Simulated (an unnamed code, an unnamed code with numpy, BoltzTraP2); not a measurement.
# Band extrema and thermoelectric coefficients of AlN, part 3 of 3

How do electrons and holes move in AlN? Find the band edges, their curvature and the transport coefficients against doping.

unnamed code; DFT LDA, scalar-relativistic, plane waves, PAW.

So far, gap on the ground-state mesh (eV): step 2 (a first look on a coarse mesh) 4.24; step 3 (the cell as tabulated) 4.21; step 4 (band mesh and path) 4.21; step 6 (effective masses) 4.21.

The database entry behind the starting cell differs from later determinations by our own check (inner coordinate u about 0.002 short), so it need not match the best structure at ambient conditions.

### 8. BoltzTraP2 (continued)

Resolved: 1.6 or more steps of the interpolation mesh to the thermal or Fermi wavevector, and some 400 points in the thermal shell; interpolated between the rows of .condtens and .halltens to the stated doping; y agrees with x. Transport, by row:

```tsv
T (K)	doping (cm^-3, + holes)	mu - E_VBM (eV)	S x (uV/K)	S z (uV/K)	sigma/tau x (1/(Ω m s))	sigma/tau z (1/(Ω m s))	kappa_e/tau x (W/(m K s))	kappa_e/tau z (W/(m K s))	R_H xyz, B along z (cm³/C)	resolved by the mesh
300	-1.00e21	4.932	-42.1	-54.9	5.56e19	6.47e19	4.06e14	5.04e14	-0.00614	yes
300	-3.00e20	4.673	-24.1	-30.7	2.12e19	2.13e19	1.46e14	1.53e14	-0.0203	yes
300	-1.00e20	4.447	-46	-46.2	8.12e18	8.37e18	5.39e13	5.49e13	-0.0604	no
300	-3.00e19	4.317	-92.2	-90.8	2.53e18	2.75e18	1.65e13	1.70e13	-0.207	no
300	-1.00e19	4.254	-164.5	-162.9	8.63e17	9.49e17	5.08e12	5.35e12	-0.622	no
300	-1.00e18	4.176	-346.3	-358.3	8.34e16	8.75e16	5.10e11	4.62e11	-6.52	no
300	1.00e18	0.1055	585.8	535.6	7.74e15	7.11e16	4.80e10	3.43e11	5.94	yes
300	1.00e19	0.0446	388.6	338.9	7.77e16	6.98e17	4.85e11	3.44e12	0.591	yes
300	3.00e19	0.0133	296.5	248.7	2.35e17	2.01e18	1.48e12	1.03e13	0.195	yes
300	1.00e20	-0.0276	200.5	160.2	8.04e17	6.04e18	5.22e12	3.28e13	0.0565	yes
300	3.00e20	-0.0806	126.6	92.7	2.48e18	1.51e19	1.77e13	8.98e13	0.0188	yes
300	1.00e21	-0.1758	88.4	40.4	8.64e18	3.47e19	7.37e13	2.37e14	0.00746	yes
600	-1.00e21	4.911	-74.7	-90.3	5.41e19	6.52e19	8.96e14	1.08e15	-0.00626	yes
600	-3.00e20	4.662	-51.2	-55	2.05e19	2.12e19	3.20e14	3.51e14	-0.0209	yes
600	-1.00e20	4.436	-86	-86.4	7.79e18	8.04e18	1.02e14	1.07e14	-0.062	yes
600	-3.00e19	4.296	-160.2	-156.4	2.46e18	2.61e18	2.92e13	3.10e13	-0.207	no
600	-1.00e19	4.213	-244.2	-240.9	8.33e17	8.92e17	9.41e12	9.84e12	-0.624	yes
600	-1.00e18	4.082	-437.3	-435.7	8.35e16	8.93e16	9.23e11	9.45e11	-6.28	yes
600	1.00e18	0.2719	713.2	637.6	8.43e15	4.82e16	1.43e11	4.70e11	6.82	yes
600	1.00e19	0.1521	515.7	440	8.44e16	4.79e17	1.44e12	4.71e12	0.683	yes
600	3.00e19	0.0936	422.5	346.9	2.54e17	1.42e18	4.36e12	1.41e13	0.229	yes
600	1.00e20	0.0258	323.9	248.5	8.53e17	4.50e18	1.48e13	4.62e13	0.0695	yes
600	3.00e20	-0.0456	243.1	167	2.61e18	1.20e19	4.58e13	1.34e14	0.0243	yes
600	1.00e21	-0.1466	178	100.3	9.13e18	2.98e19	1.54e14	3.98e14	0.00848	yes
900	-1.00e21	4.88	-103.6	-119.8	5.30e19	6.45e19	1.38e15	1.63e15	-0.00631	yes
900	-3.00e20	4.634	-90.4	-100.1	1.99e19	2.10e19	5.29e14	6.20e14	-0.0211	yes
900	-1.00e20	4.416	-127.2	-129	7.53e18	7.83e18	1.57e14	1.74e14	-0.0626	yes
900	-3.00e19	4.259	-209	-207.6	2.38e18	2.50e18	4.37e13	4.79e13	-0.208	yes
900	-1.00e19	4.154	-296.8	-294.9	8.04e17	8.49e17	1.42e13	1.54e13	-0.625	yes
900	-1.00e18	3.966	-492.1	-490.2	8.08e16	8.55e16	1.39e12	1.50e12	-6.26	yes
900	1.00e18	0.4704	809	713.7	9.12e15	3.46e16	2.33e11	5.94e11	7.86	yes
900	1.00e19	0.2914	611.4	516	9.13e16	3.45e17	2.37e12	6.01e12	0.786	yes
900	3.00e19	0.2052	517.5	422.3	2.74e17	1.03e18	7.11e12	1.80e13	0.263	yes
900	1.00e20	0.1086	416.3	322	9.19e17	3.33e18	2.37e13	5.96e13	0.0793	yes
900	3.00e20	0.0146	328.4	236.4	2.79e18	9.28e18	7.06e13	1.75e14	0.0269	yes
900	1.00e21	-0.104	242.6	160.1	9.62e18	2.55e19	2.28e14	5.40e14	0.00845	yes
```

Where its mesh resolves the carriers it lies within 4 µV/K of the own sums, in the mean over directions.

### 9. Transport again, with the gap or the interpolation changed, star functions 2656, stars per point 5

A gap that is too small overstates the minority carriers when hot, so the conduction bands are shifted up rigidly.

This step: DFT LDA, scalar-relativistic, plane waves, PAW (unnamed code with numpy post-processing).

Numbers from this step:

```yaml
gap_used: 6.034 eV
```

Mean of the diagonal. The Seebeck coefficient by n-type doping:

```tsv
n-type doping (cm^-3)	300 K (μV/K)	600 K (μV/K)	900 K (μV/K)
1.0e17	-541	-632	-688
1.0e18	-344	-434	-490
3.0e18	-253	-341	-397
1.0e19	-160	-242	-296
3.0e19	-92.3	-158	-208
1.0e20	-44.8	-86.5	-128
3.0e20	-22.9	-52.5	-93.8
1.0e21	-45.4	-79.9	-109
```

Mean of the diagonal. The Seebeck coefficient by p-type doping:

```tsv
p-type doping (cm^-3)	300 K (μV/K)	600 K (μV/K)	900 K (μV/K)
1.0e17	768	887	976
1.0e18	570	688	778
3.0e18	476	594	683
1.0e19	373	491	580
3.0e19	281	397	486
1.0e20	187	299	385
3.0e20	116	218	298
1.0e21	72.3	152	215
```

Settings: bands on 24×24×12 points, 2656 star functions (5 a point), sums on 135×135×72; conduction bands shifted by 1.82 eV, to a gap of 6.03 eV (a typed value near the measured gaps).

For p-type 1e18 cm⁻³ at 900 K the Seebeck coefficient goes from 778 to 778 µV/K.

### 10. Transport again, with the gap or the interpolation changed, star functions 1121, stars per point 2

Another number of star functions tests whether the interpolation has settled.

This step gave:

| Property | Result |
| --- | --- |
| gap used | 4.211 eV |

Settings: bands on 24×24×12 points, 1121 star functions (2 a point), sums on 99×99×55; no shift of the gap.

For p-type 1e18 cm⁻³ at 900 K the Seebeck coefficient goes from 778 to 778 µV/K.

### 11. Results

```json
{"gap": "4.211 eV, direct", "valence-band maximum": "Γ", "conduction-band minimum": "Γ", "electron masses (mₑ)": "0.299, 0.31, 0.31", "hole masses (mₑ)": "0.233, 2.44, 2.44", "Seebeck coefficient at 300 K, n-type 1e19 cm⁻³ (x, y, z)": "-160, -160, -161 µV/K", "Seebeck coefficient at 300 K, p-type 1e19 cm⁻³ (x, y, z)": "386, 386, 346 µV/K"}
```

AlN has a direct gap of 4.21 eV at this level, from Γ to Γ, with conductivity masses of 0.31 mₑ (from the curvature) for electrons and 0.59 mₑ for holes. The conduction valley is nearly isotropic. At 1e20 cm⁻³ and 300 K the power factor over τ is larger for holes, by a factor of 4.7; equal relaxation times are assumed, which favours heavy bands. BoltzTraP2 and the finer own interpolation differ by 0 µV/K in the median over 31 shared points, 3 at most. Between 1e17 and 1e18 cm⁻³ the Seebeck coefficient of holes falls by 198 µV/K, the (k/e) ln 10 = 198 µV/K a decade of a non-degenerate gas. Semilocal functionals usually give gaps that are too small, and light masses that are too light along with them. The cell is held at the given size, where this functional leaves a pressure of -4.7 GPa; gaps, masses and elastic constants belong to that cell. Heavy hole masses rest on level differences of a few meV, which the changing plane-wave count disturbs at this cutoff; they can be off by a quarter.

Wall times in the study that this comes from, which may hold more runs than are used here (LDA, AlN, 4 atoms), all on 4 threads of Intel Xeon Platinum 8488C (Sapphire Rapids), shared host:

| program | run | k-mesh | cutoff | dense mesh | wall time |
| --- | --- | --- | --- | --- | --- |
| unnamed code | relaxation of atoms | 9×9×6 | 420 eV | – | 2.6 s |
| unnamed code | SCF, dense-mesh levels and bands, from a saved state | 9×9×6 | 420 eV | 24×24×12 | 4.7 s |
| BoltzTraP2 | BoltzTraP2 interpolation and integration | – | – | 24×24×12 | 7.2 s |

[Launcher and loader lines and one remark on files are left out of these logs.]

[Logs are printed without paths, hosts, clocks, repeated set-up lines and the standing remarks that a program may print on its own settings, such as how far it seeks lower states.]

[Hosts, paths, dates, database ids (printed as entryN), source tags and the programs' standing remarks are cut or masked in the printed files.]
